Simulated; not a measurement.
# Li2SiPbS4 (I-42m): least direct gap against volume

The cell of Li2SiPbS4 (I-42m) is scaled evenly and the response computed anew at each volume, on one mesh. The atoms keep their fractional positions.

Cell: a, b, c = 5.986, 5.986, 5.986 Å (primitive vectors), 8 atoms.

Method: r2SCAN, independent particles, k-mesh 6×6×6 with interpolation inside its cells, Gaussian parameter 0.1 eV.

Launch of the response step: `dft run input.yaml --threads 4 --pin off --max-ram 8192MiB --backend cpu --events-out ev --progress --plain --runs-dir out`. The series took 11.2 min in all, on 4 threads of Intel(R) Xeon(R) Processor @ 2.70GHz (shared host).

| V/V₀ | V (Å³, primitive cell) | least direct gap (eV) |
| --- | --- | --- |
| 0.94 | 151.76 | ? |
| 0.96 | 154.99 | 2.8558 |
| 0.98 | 158.22 | 2.8396 |
| 1.00 | 161.45 | 2.8206 |
| 1.02 | 164.68 | 2.7991 |
| 1.04 | 167.91 | 2.7755 |
| 1.06 | 171.14 | 2.7500 |

For small changes the quantity should be close to linear in ln V.

Working, on the rows shown:

| x = ln(V/V₀) | y = least direct gap |
| --- | --- |
| -0.040822 | 2.8558 |
| -0.0202027 | 2.8396 |
| 0 | 2.8206 |
| 0.0198026 | 2.7991 |
| 0.0392207 | 2.7755 |
| 0.0582689 | 2.75 |

Means: x̄ = 0.0093779, ȳ = 2.8068. Σ(x − x̄)(y − ȳ) = -0.007351, Σ(x − x̄)² = 0.006873. Slope = -0.007351 / 0.006873 = -1.07; intercept = ȳ − slope · x̄ = 2.8168. The line misses the rows shown by up to 0.0047 eV, in a bent pattern, so a parabola y = c₀ + c₁x + c₂x² is fitted. The sums Σx = 0.056267547, Σx² = 0.0074002587, Σx³ = 0.0001896628, Σx⁴ = 1.6991455e-05, Σy = 16.8406, Σxy = 0.15057906 and Σx²y = 0.02062207 in the three normal equations give c₀ = 2.8205, c₁ = -1.009, c₂ = -3.489; the parabola misses the rows by at most 0.00012 eV.

Problem. Predict the last column of the withheld row from the fit.

Solution. At x = -0.061875 the parabola gives y = 2.8696 eV. The run gave 2.8688 eV, so the extrapolation is off by 0.00077 eV, 0.7 % of the range in the table.

Between the rows on either side of x = 0 the slope is (2.7991 − 2.8396) / (0.019803 − (-0.020203)) = -1.012. That is a volume deformation potential of -1.0 eV: the least direct gap on this mesh widens by 10 meV for each per cent of compression. Spin-orbit coupling is left out.
